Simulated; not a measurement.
# O_P in BP (F-43m), charge 0, part 2 of 2

Wanted: the geometry of O_P at charge 0 in BP (F-43m), and the states that it brings. We take a cell of 54 host atoms with 1 P taken out and 1 O put in.

Plane-wave PAW DFT, r2SCAN; relaxation and single points of a defect supercell.

So far: Set-up; Relaxing the atoms, r2SCAN.

### Step 3. Single point on the relaxed structure

Level of this step: plane-wave PAW DFT, r2SCAN; single point of a neutral defect supercell on the structure relaxed with r2SCAN; PAW set soft_1.

This run also reports how far each state near the gap is spread, and the spin density at the nuclei.

The input, q0_M1.point/input.yaml:

```yaml
crystal:
  checkpoint: "../q0_M1.relax.run"
  host: checkpoint
basis:
  ecutwfc: 500
  xc_grid: 2
hamiltonian:
  xc: r2scan
  pseudopotentials: { kind: paw, paw: { folder: soft_1 } }
kpoints:
  mp_grid: { grid: [2, 2, 2], shift: [0.5, 0.5, 0.5] }
magnetization:
  spin_polarized: true
  initial_magnetization: 1
  spin_locking: { lock_magnetization: hard }
scf:
  occupations: { method: fixed }
  max_iter: 100
output:
  forces: true
  eigenvalues: true
  charged_corrections:
    epsilon: 9.31
    static_epsilon: 9.42
    defect_position: [0.25, 0.583333, 0.583333]
  eigenstates: { localisation: true }
  populations: true
  efg: {}
  band_densities: [{ bands: [v1, v1] }, { bands: [c1, c1] }]
  write_density: true
  write_potential: true
  volumetric_format: npy
  elf: true
checkpoint:
  read: "../q0_M1.relax.run"
  write: "../q0_M1.point.run"
  compress: false
  write_wavefunctions: false
  write_every: 100000
```

Command:

```sh
> dft run input.yaml --threads 4 --pin off --max-ram 7536MiB --backend cpu --events-out ev --progress --plain --runs-dir out
```

Numbers of over 12 decimals in the logs are rounded to 6 here.

What it wrote:

```text
[...]
Warning: at least one further symmetry operation maps every atom of the structure, as the run holds it, onto an atom to within 2.35e-5 (fractional), and is not used: no operation is sought that the atoms, as the run holds them, miss by more than 2.00e-5, [...]
[...]
crystal.checkpoint: the structure is that of <dir>, a `relax` run, at its step 8: its result, under r2scan at a charge of 0 e; 54 atoms read, 0 with a starting moment; crystal.structure_sha256 for this input is
[...]
Crystal: 54 atoms, lattice volume = 630.129 Å³
Basis set: ecut = 500 eV, 16049 PW (Γ), exchange–correlation on 144×144×144 points (8 copies of the dense FFT grid, shifted against one another)
Bands: 163, of which v1, the nominal top of the filled ones, is band 109 counted from 1 (108 counted from 0)
Symmetry: 1 space group operations
[...]
k-points: 4 of 8 (time reversal used)
[...]
Stability of the state it starts from, as read at its close in the collinear treatment: not read, because the mixer in use, unlike msr1, does not test its closes by its own steps (another_mixer); its run was given moments
Starting moments: Σ|m| = 1 μB on 54 of 54 sites; this step starts from the density that it was given
[...]
SCF iter   1: F=—  HF=-24556.116830 eV  |F-HF|=—  |Δ(HF+E_count)|=         —  Δρ=9.79e-7 (↑9.60e-7 ↓9.79e-7)  dr2=2.41e-8  dr2_τ=2.25e-10  dr2_m=1.55e-11  M=1.000 μB ∫|m|=1.173 μB  β_m=1.20  ethr=3.52e-11  ⟨swp⟩=3.0  Hψ=3080  notcnv=0
[...]
SCF iter   2: F=-24556.116830 eV  HF=-24556.116830 eV  |F-HF|=6.68e-9  |Δ(HF+E_count)|=   5.42e-9  Δρ=7.61e-7 (↑7.51e-7 ↓7.61e-7)  dr2=1.51e-8  dr2_τ=1.36e-10  dr2_m=3.01e-12  M=1.000 μB ∫|m|=1.173 μB  ethr=1.11e-11  ⟨swp⟩=7.6  Hψ=5755  notcnv=0
SCF 1 converged in 2 iterations: F = -24556.116830 eV  dr2 = 1.51e-8
[...]
this state was not tested for a lower state beside it, because the mixer in use, unlike msr1, does not test its closes by its own steps (another_mixer; see scf.mixing.algorithm and scf.lower_state_search)
SCF converged after 2 iterations
Magnetization: 1.0000 μB (109.0000 up, 108.0000 down)
Absolute magnetization: 1.1758 μB (∫|ρ↑−ρ↓|, with the PAW one-centre terms)
[...]
Per-site moments (μB) at R_I (Å): [(0.00135047, 0.809961), (-9.162133737836095e-5, 0.808265), (0.000441177, 0.805574), [... 51 left out ...]
Free energy (F): -24556.116830 eV
[...]
Internal energy: -24556.116830 eV  (E = F + TS)
E sigma→0 (E₀):  -24556.116830 eV
Fermi energy:    9.567815 (↑ 9.567815, ↓ 8.717784) eV
[...]
--- Forces (eV/Å), atoms counted from 1 ---
  atom   1  B     -0.00043463    -0.00030024    -0.00043120
  atom   2  P     -0.00003290    -0.00060033    -0.00017954
  [... 3 atoms left out ...]
  atom   6  P     -0.00119990    -0.00165513    -0.00040445
  [... 3 atoms left out ...]
  atom  10  O     -0.00244842    -0.00214702    -0.00132824
  [... 3 atoms left out ...]
  atom  14  P     -0.00073909    -0.00020308    -0.00119135
  [... 2 atoms left out ...]
  atom  17  B     -0.00083286     0.00213216     0.00058079
  [... 4 atoms left out ...]
  atom  22  P     -0.00044253    -0.00125817    -0.00128140
  [... 3 atoms left out ...]
  atom  26  P     -0.00060120    -0.00025162    -0.00123316
  [... 2 atoms left out ...]
  atom  29  B      0.00195783    -0.00137012     0.00184759
  [... 3 atoms left out ...]
  atom  33  B      0.00129672     0.00233159    -0.00180316
  [... 1 atom left out ...]
  atom  35  B      0.00055179     0.00031107     0.00041839
  [... 12 atoms left out ...]
  atom  48  P     -0.00138749    -0.00087855    -0.00048477
  [... 6 atoms left out ...]
  max |Σ_I F_I| component: 2.15e-3 eV/Å
--- PAW observables at the nuclei: V_zz in 10²¹ V/m², potentials from the cell's mean, atoms counted from 1 ---
  [... 10 lines on atoms farther from the defect left out ...]
  atom   6  P  V_zz =    +1.334173   η = 0.7810   by run symmetry: allowed
            electrostatic potential = -1494.756144 V   contact ρ = 16084.537293 e/Å³   contact ρ_s (e/Å³): all electrons -0.013533, valence -0.012275
  [... 6 lines on atoms farther from the defect left out ...]
  atom  10  O  V_zz =   -15.993861   η = 0.0001   by run symmetry: allowed
[...]
atom  14  P  V_zz =    +1.333927   η = 0.7811   by run symmetry: allowed
[...]
atom  17  B  V_zz =    +1.450980   η = 0.2878   by run symmetry: allowed
[...]
atom  22  P  V_zz =    +1.334412   η = 0.7810   by run symmetry: allowed
[...]
atom  26  P  V_zz =    +1.333644   η = 0.7810   by run symmetry: allowed
[...]
atom  29  B  V_zz =    +1.452526   η = 0.2875   by run symmetry: allowed
[...]
atom  33  B  V_zz =    +1.452504   η = 0.2874   by run symmetry: allowed
[...]
atom  35  B  V_zz =    +0.759782   η = 0.0001   by run symmetry: allowed
[...]
atom  48  P  V_zz =    +1.333830   η = 0.7811   by run symmetry: allowed
[...]
--- Band table (eV; the first three rows and the last of 8) ---
[...]
[... further k-points left out ...]
--- Löwdin populations: 54 sites ---
  site symbol       q [e]    m [muB]
     0      B      3.6314     0.0025
     1      P      4.2988    -0.0001
  [... 3 atoms left out ...]
     5      P      4.3527    -0.0003
  [... 3 atoms left out ...]
     9      O      6.3403     0.0484
  [... 3 atoms left out ...]
    13      P      4.3527    -0.0003
  [... 2 atoms left out ...]
    16      B      3.2434     0.0259
  [... 4 atoms left out ...]
    21      P      4.3528    -0.0003
  [... 3 atoms left out ...]
    25      P      4.3527    -0.0003
  [... 2 atoms left out ...]
    28      B      3.2435     0.0259
  [... 3 atoms left out ...]
    32      B      3.2435     0.0259
  [... 1 atom left out ...]
    34      B      3.5760     0.6902
  [... 12 atoms left out ...]
    47      P      4.3528    -0.0003
  [... 6 atoms left out ...]
  spilling = 0.008259 (of n_electrons = 217.000000)
--- Band densities, each state counted as filled ---
  window                                       electrons  max residual (eV)  cut levels
  bands: [v1, v1]                    1.000000 + 1.000000             2.5e-5           0
  bands: [c1, c1]                    1.000000 + 1.000000             2.4e-5           1
```

The job ended after 62 s (4 threads of Arm Neoverse V1, shared host; peak memory 3 GiB; 4 min of CPU time).

From eigenstates.tsv, first k-point; energies on the run's zero. The participation number counts the atoms that a state is spread over, of 54; bands count from 0.

| spin | band | energy (eV) | occupation | participation | largest share on | share |
| --- | --- | --- | --- | --- | --- | --- |
| down | 102 | 7.584 | 1.00 | 45.9 | P6 | 0.03 |
| down | 103 | 7.816 | 1.00 | 48.6 | B27 | 0.03 |
| down | 104 | 7.816 | 1.00 | 48.6 | B3 | 0.03 |
| down | 105 | 8.052 | 1.00 | 51.1 | O10 | 0.03 |
| down | 106 | 8.718 | 1.00 | 50.1 | B21 | 0.03 |
| down | 107 | 8.718 | 1.00 | 50.1 | B9 | 0.03 |
| down | 108 | 10.079 | 0.00 | 21.6 | B35 | 0.12 |
| down | 109 | 10.915 | 0.00 | 53.1 | P44 | 0.02 |
| down | 110 | 10.915 | 0.00 | 53.1 | P2 | 0.02 |
| down | 111 | 11.009 | 0.00 | 46.4 | B35 | 0.07 |
| down | 112 | 11.282 | 0.00 | 50.1 | P30 | 0.03 |
| up | 103 | 7.797 | 1.00 | 48.7 | B27 | 0.03 |
| up | 104 | 7.797 | 1.00 | 48.7 | B3 | 0.03 |
| up | 105 | 7.990 | 1.00 | 49.1 | B35 | 0.03 |
| up | 106 | 8.701 | 1.00 | 50.0 | B21 | 0.03 |
| up | 107 | 8.701 | 1.00 | 50.0 | B9 | 0.03 |
| up | 108 | 9.306 | 1.00 | 7.0 | B35 | 0.35 |
| up | 109 | 10.666 | 0.00 | 27.9 | B35 | 0.09 |
| up | 110 | 10.906 | 0.00 | 53.1 | P44 | 0.02 |
| up | 111 | 10.906 | 0.00 | 53.1 | P2 | 0.02 |
| up | 112 | 11.162 | 0.00 | 47.9 | P36 | 0.03 |
| up | 113 | 11.274 | 0.00 | 50.1 | P30 | 0.03 |

Under r2SCAN at the first k-point of a 2×2×2 shifted mesh, the highest filled state is spin up, spread over 7 of 54 atoms, and the lowest empty one, 0.77 eV above it, is spin down, spread over 22 of 54 atoms.

Valence electrons by atom (Löwdin), nearest atoms first, with the excess over far atoms of the same element, which can also hold differences between inequivalent host sites (the log counts sites from 0):

| atom | distance from the centre (Å) | electrons | excess |
| --- | --- | --- | --- |
| O10 | 0.41 | 6.340 | - |
| B29 | 1.77 | 3.243 | -0.381 |
| B33 | 1.77 | 3.243 | -0.381 |
| B17 | 1.78 | 3.243 | -0.381 |
| B35 | 2.25 | 3.576 | -0.049 |
| P22 | 3.14 | 4.353 | 0.052 |
| P26 | 3.14 | 4.353 | 0.052 |
| P6 | 3.14 | 4.353 | 0.052 |

The largest moments in the atoms' spheres: B35 0.26, O10 0.04, B53 0.02, B31 0.02, B23 0.02, B29 0.01 μB.

Isotropic hyperfine couplings from the contact spin densities (Fermi contact term with core polarisation, no dipolar part), the largest:

| atom | isotope | distance from the centre (Å) | contact spin density (e/Å³) | A (MHz) |
| --- | --- | --- | --- | --- |
| O10 | 17O | 0.41 | 1.65 | -148.0 |
| B35 | 11B | 2.25 | 0.615 | 130.7 |
| P12 | 31P | 3.24 | -0.275 | -73.9 |
| P16 | 31P | 3.24 | -0.275 | -73.8 |
| P28 | 31P | 3.23 | -0.275 | -73.8 |
| B53 | 11B | 4.91 | 0.156 | 33.1 |
| B31 | 11B | 4.90 | 0.156 | 33.1 |
| B23 | 11B | 4.90 | 0.156 | 33.1 |
| P4 | 31P | 3.20 | 0.101 | 27.1 |
| P8 | 31P | 3.20 | 0.101 | 27.1 |

Spin density in the ac plane at fractional y = 0.583, through the centre, with atoms of P and O within 0.45 Å of it.

Values in units of 1e-2 e/Å³, 13 rows by 16 columns, each cell a mean:
```
 0.2  0.4  0.2  0.0  0.7  0.7  0.5  0.1  0.0  0.0  0.0  0.0  0.0  0.0  0.0  0.0
 0.0  0.0 -0.1 -0.3 -0.6 -0.3  0.0  0.0  0.0  0.0 -0.1  0.0  0.0  0.1  0.1  0.0
 0.0  0.2  0.4  1.3  1.8  0.2  0.9  0.8  0.1  0.1  0.1  0.0  0.1  0.1  0.1  0.0
 0.2  0.2  0.1  1.1  5.4  8.4  2.1  0.7  0.3  0.0  1.0  0.4  0.1  0.3  0.1  0.1
 0.7  0.5  0.2  1.7  1.5  7.0  7.7  0.9 -0.7 -0.2  1.8  1.9  0.2  0.4  0.2  0.1
 0.6  0.6  0.3  6.5  6.7  0.7  2.7  2.0 -0.3 -0.1  0.6  1.0  0.4 -0.1  0.0  0.1
 0.1  0.2  0.3  0.4  0.9  0.0  0.3  0.5  0.0 -0.1  0.2 -0.1  0.0  0.0  0.0  0.0
 0.0  0.0  0.2  0.5  0.7  0.4  0.2  0.2  0.0  0.1  0.6  0.4  0.0  0.0  0.0  0.1
 0.1  0.1  0.0  0.3  0.5  0.4  0.2  0.0  0.0  0.0  0.2  0.3  0.1  0.0  0.0  0.0
 0.0  0.0  0.1  0.0  0.0  0.0  0.1  0.1  0.1  0.0  0.0  0.0  0.0 -0.1  0.0  0.0
 0.0  0.0  0.0 -0.1  0.1  0.5  0.2  0.1  0.1  0.0  0.0  0.0  0.0  0.0  0.0  0.0
 0.1  0.0  0.0  0.3  0.4  0.2  0.1  0.1  0.0  0.0  0.0  0.1  0.0  0.0  0.0  0.0
 0.5  0.5 -0.1  0.3  2.0  1.9  0.4  0.0 -0.1  0.0  0.1  0.1  0.1  0.0  0.0  0.0
```
Columns run along a (9.6 Å), rows up along c (9.6 Å). Atoms in or near the plane, at fractional coordinates: P at (0.25, 0.25), O at (0.23, 0.57), P at (0.25, 0.92), P at (0.58, 0.26), P at (0.58, 0.58), P at (0.58, 0.92), P at (0.91, 0.25), P at (0.92, 0.58), P at (0.92, 0.91).

ELF in the ac plane at fractional y = 0.583, through the centre, with atoms of P and O within 0.45 Å of it. It is the smooth field of the valence electrons, not physical close to the nuclei.

Ten even steps from '_' (0.01) to '@' (0.92), each cell a mean:
```
@@**##@@@@++::**@@@@**##@@@@++..**@@@@**##@@@@**--**@@
@@##++##%%++____++%%##++##%%++____**%%##++##@@**____**
****==--**++::__::++++----**++::__::****----****::__..
##**--..::++**##%%##++::__::==####%%##++::__::++****##
@@%%==..__::**@@@@@@##--..__::++%%@@@@**::____::++%%@@
@@@@++..____==##%%%%##==--::..--**%%%%##==::....--**%%
##**==::..__..==####********==++****++++****++==++**##
**----======::..==****%%@@%%****%%%%**++##@@%%****%%@@
@@**==##%%%%%%++::--**%%@@@@++..**@@@@**##@@@@++::**@@
@@##==**%%####%%++..--**%%%%++____++%%##++##%%==__..**
##**----####++%%%%--__::==**++::..::****----**++..__::
##++::..==##%%%%%%++..____::==**######++::__::++**####
@@**::____--**%%##==..______::++%%@@@@**::____::**@@@@
%%**==::....--==++----==--::::==**%%%%**==::..::==**%%
++++****++++**##++--++%%%%**++**##**++++****++==******
++++##@@%%**##@@@@****@@@@@@**##@@%%**++##@@%%**##@@%%
%%**##@@@@==::##@@@@##%%@@@@==..**@@%%**##@@@@++::##@@
%%##**%%@@==__..**%%**++##%%--__..**%%**++%%@@==__..**
****--==**++....--**++::--++++::..--**++--==**++..__::
##++::..::++**##%%##++..__::++##%%%%##++..__::++######
@@**::____::++%%@@@@##::____::**@@@@%%**::____::**@@@@
%%##==::..::==**%%%%##==::..::--**%%%%**==......--**%%
++++****++++**##**++++****++++******++++****====++****
**++##@@%%**##@@@@**++##@@%%**##@@%%**++##@@%%**##%%%%
```
Columns run along a (9.6 Å), rows up along c (9.6 Å). Atoms in or near the plane, at fractional coordinates: P at (0.25, 0.25), O at (0.23, 0.57), P at (0.25, 0.92), P at (0.58, 0.26), P at (0.58, 0.58), P at (0.58, 0.92), P at (0.91, 0.25), P at (0.92, 0.58), P at (0.92, 0.91).

Valence density in the ac plane at fractional y = 0.583, through the centre, with atoms of P and O within 0.45 Å of it. It is the smooth field of the valence electrons, not physical close to the nuclei.

Ten steps, logarithmic in the rise over the least value, from '_' (0.1 e/Å³) to '@' (6.7 e/Å³), each cell a mean:
```
========++====++++========++====++++========++++==++++
++==--======::::====----======::--++==------====----++
==--::::--====--====--::::--====--====--::::--====::==
==--::....--==++++==--::....--==++++==--......--==++++
++--::____..--==++==--::..__..--==++==--::____..--==++
====::..____..--======--::....::--======::......::--==
====--::..____..----====----------======------------==
========----::..::----================================
++====++******--....::--==++++==++++========++====++++
++==--++##@@@@##==....::--====::::====----==++==::--++
==--::--**@@@@@@**::____..--====--====--::::--==----==
==--::..--**%%%%**--..____..--==++++==--....::--==++++
==--::....--++**++==::______..--==++==--::____::--==++
==--::....::--======--::....::::--====--::......::--==
====----------==========--------========------------==
==============++++========++==========================
======++++====++++======++++==--++++========++====++++
==----==++==::--++==------====::--++==----==++==::--++
==--::::--====--====--::::--====--====--::::--==----==
==--......--==++++==--..__..--==++++==--....::--==++++
==--::____..--==++==--::____..--======--..____::--==++
==--::......::--======::......::--====--::......::--==
====------------======------------======----::::----==
======================================================
```
Columns run along a (9.6 Å), rows up along c (9.6 Å). Atoms in or near the plane, at fractional coordinates: P at (0.25, 0.25), O at (0.23, 0.57), P at (0.25, 0.92), P at (0.58, 0.26), P at (0.58, 0.58), P at (0.58, 0.92), P at (0.91, 0.25), P at (0.92, 0.58), P at (0.92, 0.91).

From the caveats of place-levels on the r2SCAN run of this state at a 2×2×2 shifted mesh, each cut to its opening words:

- charge 0 (1 μB): its alignment with the host at atomic sites is doubtful: the mean over the far sites moves by -0.1521 eV from their farther parts to their nearer, more than [...]
- charge 0 (1 μB): flagged: stability check not made

### Step 4. Outcome

```yaml
charge: 0
total_moment: 1.00 μB, locked in the input
energy_gained_in_the_first_finished_relaxation_of_this_state_as_set_up: 2.01 eV, from the randomly displaced start
largest_displacement_from_the_ideal_sites: 0.41 Å
neighbours_of_o10: B 1.66, B 1.66, B 1.66, B 2.67, P 2.87, P 2.87, P 2.87 Å
move_of_o10_off_its_site: 0.41 Å
highest_filled_state_at_the_first_k_point: spin up, spread over 7 of 54 atoms
lowest_empty_state_at_the_first_k_point: 0.77 eV above it, spin down, spread over 22 of 54 atoms
largest_contact_hyperfine_coupling: -148 MHz (17O, O10)
```

At charge 0 the cell relaxes by 2.01 eV from its start (a figure that depends in part on that start) in its first finished relaxation; after the last one (r2SCAN) atoms stand up to 0.41 Å from the ideal sites; at the first k-point the highest filled state is spread over 7 of 54 atoms and the lowest empty one lies 0.77 eV above it. place-levels (r2SCAN) holds charge 0 at 1 μB, and puts (+1/0) at 0.39 eV and (0/−1) at 1.39 eV above the valence top, with a gap of 1.41 eV. The energy fell by 2.013 eV from the randomly displaced start; against the sites as typed, O10 ends farthest off, by 0.41 Å, once the mean shift is taken out. Keep in mind: r2SCAN makes the gap too small and tends to spread out bound carriers.

[Logs are printed without paths, hosts, clocks, repeated set-up lines and the standing remarks that a program may print on its own settings, such as how far it seeks lower states.]

[Hosts, paths, dates, database ids (printed as entryN), source tags and the programs' standing remarks are cut or masked in the printed files.]

[A defect's name tells the site on which it was built; relaxed atoms can leave that site.]

[For some hosts the program warned that the k-mesh of the response run may be too coarse for force constants and the static dielectric constant; such warnings are not shown here.]
